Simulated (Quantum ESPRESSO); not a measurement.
# ScS (Fm-3m): potentials for phonons, part 2 of 2

Wanted: the same phonon run on ScS (Fm-3m) at several levels.

Quantum ESPRESSO 7.5; DFT LDA, scalar-relativistic, plane waves, PseudoDojo norm-conserving pseudopotentials.

So far. Step 5 (Zone-centre response): The acoustic modes at Γ come out as far as 1.1 cm⁻¹ from zero, where they should vanish, a small numerical error. The relaxed cell has a = 5.098 Å (conventional setting).

The database entry behind the starting cell differs from later determinations by our own check (about 0.5 % short, Sc-poor sample), so it need not match the best structure at ambient conditions.

## (6) Modes with the sum rule

A rigid shift of the crystal must cost nothing, but grids and finite bases break this; the acoustic sum rule is imposed before the matrix is diagonalised again.

File dynmat.in:

```
 &input
    fildyn='g.dyn',
    asr='simple',
    fileig='dynmat.eig',
 /
```

The run is started by

```console
$ dynmat.x -in dynmat.in > dynmat.out
```

The program printed:

```text
[banner, memory and clock lines left out]
Program DYNMAT v.7.5

     Reading Dynamical Matrix from file g.dyn
     ...Force constants read
     ...epsilon and Z* not read (not found on file)
     A direction for q was not specified:TO-LO splitting will be absent

     Polarizability (A^3 units)
     multiply by 1.000000 for Clausius-Mossotti correction
         0.000000    0.000000    0.000000
         0.000000    0.000000    0.000000
         0.000000    0.000000    0.000000

     IR activities are in (D/A)^2/amu units

# mode   [cm-1]    [THz]      IR
    1      0.00    0.0000    0.0000
    2      0.00    0.0000    0.0000
    3      0.00    0.0000    0.0000
    4    335.97   10.0720    0.0000
    5    335.97   10.0720    0.0000
    6    335.97   10.0720    0.0000
```

Run time: 0.5 s. Hardware: 1 thread of Arm Neoverse N1, shared host.

Unit eigenvectors of the mass-weighted matrix after the sum rule; no LO-TO term. Modes at Γ, with each element's share of the kinetic energy:

```csv
mode,frequency (cm⁻¹),symmetry,Sc %,S %
1,0.0,acoustic,58,42
2,0.0,acoustic,58,42
3,0.0,acoustic,58,42
4,336.0,T1u,42,58
5,336.0,T1u,42,58
6,336.0,T1u,42,58
```

Displacements in mode 5 (336.0 cm⁻¹), the largest set to 1:
```
Sc1  0.00  0.00 -0.71
S2   0.00  0.00  1.00
```

The rule moves no optical mode by more than 0.1 cm⁻¹.

## (7) Relaxing the cell and atoms, LDA, GBRV ultrasoft

Each level has its own equilibrium cell, and frequencies belong to that cell.

The potential files change with the level, under the same file names as before.

This step: DFT LDA, scalar-relativistic, plane waves, GBRV ultrasoft pseudopotentials (Quantum ESPRESSO 7.5).

File relax.in:

```
 &control
    calculation='vc-relax',
    prefix='x',
    outdir='./tmp',
    pseudo_dir='./pseudo',
    tprnfor=.true.,
    tstress=.true.,
    forc_conv_thr=2.0d-05,
    etot_conv_thr=1.0d-07,
    nstep=40,
 /
 &system
    ibrav=0,
    nat=2,
    ntyp=2,
    ecutwfc=48,
    ecutrho=288.0,
    occupations='smearing',
    smearing='mv',
    degauss=0.02,
 /
 &electrons
    conv_thr=1.0d-11,
    mixing_beta=0.7,
    electron_maxstep=100,
 /
 &ions
 /
 &cell
    press_conv_thr=0.2,
 /
ATOMIC_SPECIES
 Sc     44.9559  Sc.upf
 S      32.0600  S.upf
CELL_PARAMETERS angstrom
     0.000000000    2.548858736    2.548858736
     2.548858736    0.000000000    2.548858736
     2.548858736    2.548858736    0.000000000
ATOMIC_POSITIONS crystal
 Sc     0.500000000   0.500000000   0.500000000
 S      0.000000000   0.000000000   0.000000000
K_POINTS automatic
 10 10 10 0 0 0
```

The run is started by

```console
$ OMP_NUM_THREADS=1 mpirun -n 4 pw.x -nk 4 -in relax.in > relax.out
```

The program printed:

```text
[banners, grids, parts of the stress and lines that vanish by symmetry left out]
[banner, memory and clock lines left out]
Program PWSCF v.7.5

[...]
kinetic-energy cutoff     =      48.0000  Ry
     charge density cutoff     =     288.0000  Ry
     scf convergence threshold =      1.0E-11
[...]
energy convergence thresh.=      1.0E-07
     force convergence thresh. =      2.0E-05
     press convergence thresh. =      2.0E-01
     Exchange-correlation=  SLA  PZ   NOGX NOGC
                           (   1   1   0   0   0   0   0)
[...]
48 Sym. Ops., with inversion, found
[...]
number of k points=    47  Marzari-Vanderbilt smearing, width (Ry)=  0.0200
[...]
End of self-consistent calculation
[...]
the Fermi energy is    12.7537 ev
!    total energy              =    -118.70483678 Ry
[...]
Exchange-correlation=  SLA  PZ   NOGX NOGC
                           (   1   1   0   0   0   0   0)
[...]
48 Sym. Ops., with inversion, found
[...]
number of k points=    47  Marzari-Vanderbilt smearing, width (Ry)=  0.0200
[...]
c_bands:  1 eigenvalues not converged
     c_bands:  1 eigenvalues not converged
     c_bands:  2 eigenvalues not converged
     c_bands:  2 eigenvalues not converged
[...]
End of self-consistent calculation
[...]
the Fermi energy is    12.7511 ev
!    total energy              =    -118.70483692 Ry
[...]
convergence has been achieved in  10 iterations
[...]
atom    1 type  1   force =     0.00000000   -0.00000000    0.00000000
     atom    2 type  2   force =    -0.00000000    0.00000000   -0.00000000
     Total force =     0.000000     Total SCF correction =     0.000000
[...]
total   stress  (Ry/bohr**3)                   (kbar)     P=        0.14
[...]
XML data file, charge density, pseudopotentials, collected wavefunctions
```

It took 20 s on 4 MPI ranks; 79 s of CPU time.

Little changed from the start: no atom moved by 0.005 Å and no cell edge by 0.1 %.

This step gave:

```
pressure : 0.01400 GPa
```

## (8) Ground state, LDA, GBRV ultrasoft

File scf.in:

```
 &control
    calculation='scf',
    prefix='x',
    outdir='./tmp',
    pseudo_dir='./pseudo',
    tprnfor=.true.,
    tstress=.true.,
 /
 &system
    ibrav=0,
    nat=2,
    ntyp=2,
    ecutwfc=40.0,
    ecutrho=240.0,
    occupations='smearing',
    smearing='mv',
    degauss=0.02,
 /
 &electrons
    conv_thr=1.0d-12,
    mixing_beta=0.7,
    electron_maxstep=100,
 /
ATOMIC_SPECIES
 Sc     44.9559  Sc.upf
 S      32.0600  S.upf
CELL_PARAMETERS angstrom
     0.000000000    2.549016708    2.549016708
     2.549016708    0.000000000    2.549016708
     2.549016708    2.549016708    0.000000000
ATOMIC_POSITIONS crystal
 Sc     0.500000000   0.500000000   0.500000000
 S      0.000000000   0.000000000   0.000000000
K_POINTS automatic
 10 10 10 0 0 0
```

The run is started by

```console
$ OMP_NUM_THREADS=1 mpirun -n 4 pw.x -nk 4 -in scf.in > scf.out
```

The program printed:

```text
[banners, grids, parts of the stress and lines that vanish by symmetry left out]
[banner, memory and clock lines left out]
Program PWSCF v.7.5

[...]
kinetic-energy cutoff     =      40.0000  Ry
     charge density cutoff     =     240.0000  Ry
     scf convergence threshold =      1.0E-12
[...]
Exchange-correlation=  SLA  PZ   NOGX NOGC
                           (   1   1   0   0   0   0   0)
[...]
48 Sym. Ops., with inversion, found
[...]
number of k points=    47  Marzari-Vanderbilt smearing, width (Ry)=  0.0200
[...]
End of self-consistent calculation
[...]
the Fermi energy is    12.7513 ev
!    total energy              =    -118.70461204 Ry
[...]
convergence has been achieved in  13 iterations
[...]
atom    1 type  1   force =    -0.00000000   -0.00000000    0.00000000
     atom    2 type  2   force =     0.00000000    0.00000000   -0.00000000
     Total force =     0.000000     Total SCF correction =     0.000000
[...]
total   stress  (Ry/bohr**3)                   (kbar)     P=       -0.79
[...]
XML data file, charge density, pseudopotentials, collected wavefunctions
```

Wall time 9.6 s (4 MPI ranks); 38 s of CPU time.

This step gave:

| Item | Value |
| --- | --- |
| pressure | -0.079 GPa |

## (9) Linear response at Γ, LDA, GBRV ultrasoft

It starts from a fresh copy of the ground state of step 8.

File ph.in:

```
phonons
 &inputph
    prefix='x',
    outdir='./tmp',
    fildyn='g.dyn',
    tr2_ph=1.0d-18,
    alpha_mix(1)=0.4,
    nmix_ph=8,
 /
0.000000000000 0.000000000000 0.000000000000
```

The run is started by

```console
$ OMP_NUM_THREADS=1 mpirun -n 4 ph.x -nk 4 -in ph.in > ph.out
```

The program printed:

```text
[banners, grids, parts of the stress and lines that vanish by symmetry left out]
[banner, memory and clock lines left out]
Program PHONON v.7.5

[...]
Exchange-correlation= PZ
                           (   1   1   0   0   0   0   0)
[...]
kinetic-energy cut-off    =      40.0000  Ry
     charge density cut-off    =     240.0000  Ry
     convergence threshold     =      1.0E-18
[...]
Exchange-correlation= PZ
                           (   1   1   0   0   0   0   0)
[...]
q = (   0.0000000   0.0000000   0.0000000 )
     49 Sym.Ops. (with q -> -q+G )
     G cutoff =  282.1140  (  14163 G-vectors)     FFT grid: ( 36, 36, 36)
     G cutoff =  188.0760  (   7727 G-vectors)  smooth grid: ( 27, 27, 27)
     number of k points=    47  Marzari-Vanderbilt smearing, width (Ry)=  0.0200
[...]
Mode symmetry, O_h (m-3m)  point group:
[...]
Representation #   1 modes #   1   2   3
[...]
End of self-consistent calculation
     Convergence has been achieved
     Representation #   2 modes #   4   5   6
[...]
End of self-consistent calculation
     Convergence has been achieved
[...]
q = (    0.000000000   0.000000000   0.000000000 )
[...]
freq (    1) =      -0.222334 [THz] =      -7.416269 [cm-1]
     freq (    2) =      -0.222334 [THz] =      -7.416269 [cm-1]
     freq (    3) =      -0.222334 [THz] =      -7.416269 [cm-1]
     freq (    4) =      10.082044 [THz] =     336.300803 [cm-1]
     freq (    5) =      10.082044 [THz] =     336.300803 [cm-1]
     freq (    6) =      10.082044 [THz] =     336.300803 [cm-1]
[...]
Mode symmetry, O_h (m-3m)  point group:
     freq (   1-   3) =         -7.4  [cm-1]   --> T_1u G_15  G_4- I
     freq (   4-   6) =        336.3  [cm-1]   --> T_1u G_15  G_4- I
```

Elapsed: 98 s, on 4 MPI ranks.

This step gave:

| Property | Result |
| --- | --- |
| largest acoustic frequency at the zone centre before the sum rule | -7.42 cm⁻¹ |
| highest optical zone-centre mode (no LO-TO term) | 336.3 cm⁻¹ |
| lowest optical zone-centre mode | 336.3 cm⁻¹ |

The acoustic modes at Γ come out as far as 7.4 cm⁻¹ from zero, where they should vanish, a small numerical error.

## (10) Modes with the sum rule, LDA, GBRV ultrasoft

dynmat.in is that of step 6.

The run is started by

```console
$ dynmat.x -in dynmat.in > dynmat.out
```

The program printed:

```text
[banner, memory and clock lines left out]
Program DYNMAT v.7.5

     Reading Dynamical Matrix from file g.dyn
     ...Force constants read
     ...epsilon and Z* not read (not found on file)
     A direction for q was not specified:TO-LO splitting will be absent

     Polarizability (A^3 units)
     multiply by 1.000000 for Clausius-Mossotti correction
         0.000000    0.000000    0.000000
         0.000000    0.000000    0.000000
         0.000000    0.000000    0.000000

     IR activities are in (D/A)^2/amu units

# mode   [cm-1]    [THz]      IR
    1     -0.00   -0.0000    0.0000
    2     -0.00   -0.0000    0.0000
    3      0.00    0.0000    0.0000
    4    336.39   10.0846    0.0000
    5    336.39   10.0846    0.0000
    6    336.39   10.0846    0.0000
```

The job ended after 0.48 s (1 thread).

Read from the output:

```yaml
highest_optical_zone_centre_mode_no_lo_to_term: 336.4 cm⁻¹
lowest_optical_zone_centre_mode: 336.4 cm⁻¹
```

Unit eigenvectors of the mass-weighted matrix after the sum rule; no LO-TO term. The modes at Γ (shares of kinetic energy by element, %):

```csv
mode,frequency (cm⁻¹),symmetry,Sc %,S %
1,0.0,acoustic,58,42
2,0.0,acoustic,58,42
3,0.0,acoustic,58,42
4,336.4,T1u,42,58
5,336.4,T1u,42,58
6,336.4,T1u,42,58
```

With LDA and GBRV ultrasoft the highest optical mode lies at 336 cm⁻¹, +0.1 % from the first level, in a cell of the same volume.

## (11) All levels side by side

Simple sum rule. Levels:

```csv
functional,potentials,ecutwfc (Ry),k mesh,volume (Å³/atom),pressure (GPa),gap (eV),optical mode 1 (cm⁻¹),optical mode 2 (cm⁻¹),optical mode 3 (cm⁻¹),mean ε∞,CPU time (s)
LDA,PseudoDojo norm-conserving,78,10x10x10,16.56,-0.03,0,336,336,336,–,869.6
LDA,GBRV ultrasoft,40,10x10x10,16.56,-0.08,0,336.4,336.4,336.4,–,430.7
```

## (12) What came out

* space group after relaxation: Fm-3m
* volume per atom: 16.6 Å³
* highest optical zone-centre mode (no LO-TO term): 336.0 cm⁻¹
* imaginary optical modes at the zone centre, first level (no q mesh in this session): none
* highest listed optical mode, LDA with PseudoDojo NC: 336.0 cm⁻¹
* highest listed optical mode, LDA with GBRV ultrasoft: 336.4 cm⁻¹

**Reading.** Counted from their means, the levels span 0.0 % in volume and 0.1 % in the highest listed mode, with one functional throughout. Left out of this account: PBE with PseudoDojo NC, since it is gradient-corrected and no frozen-mode check or second program bears its response out. What is said of the levels holds for those shown. At the LDA level the optical modes of ScS (Fm-3m) at the zone centre lie at 336 cm⁻¹. These are harmonic frequencies at zero temperature: anharmonic shifts and linewidths and thermal expansion are left out. In a metal the frequencies hang on the k mesh and the smearing, most of all near Kohn anomalies. The runs are without spin polarisation, although the cell has an odd electron count or an open d or f shell, so a magnetic state was not tested. The LDA runs differ in the fit of the correlation energy, Perdew-Zunger in some and Perdew-Wang in others.

[Host names and launcher messages were left out of these logs when they were recorded.]

[Logs are printed without paths, hosts, clocks, repeated set-up lines and the standing remarks that a program may print on its own settings, such as how far it seeks lower states.]

[Hosts, paths, dates, database ids (printed as entryN), source tags and the programs' standing remarks are cut or masked in the printed files.]
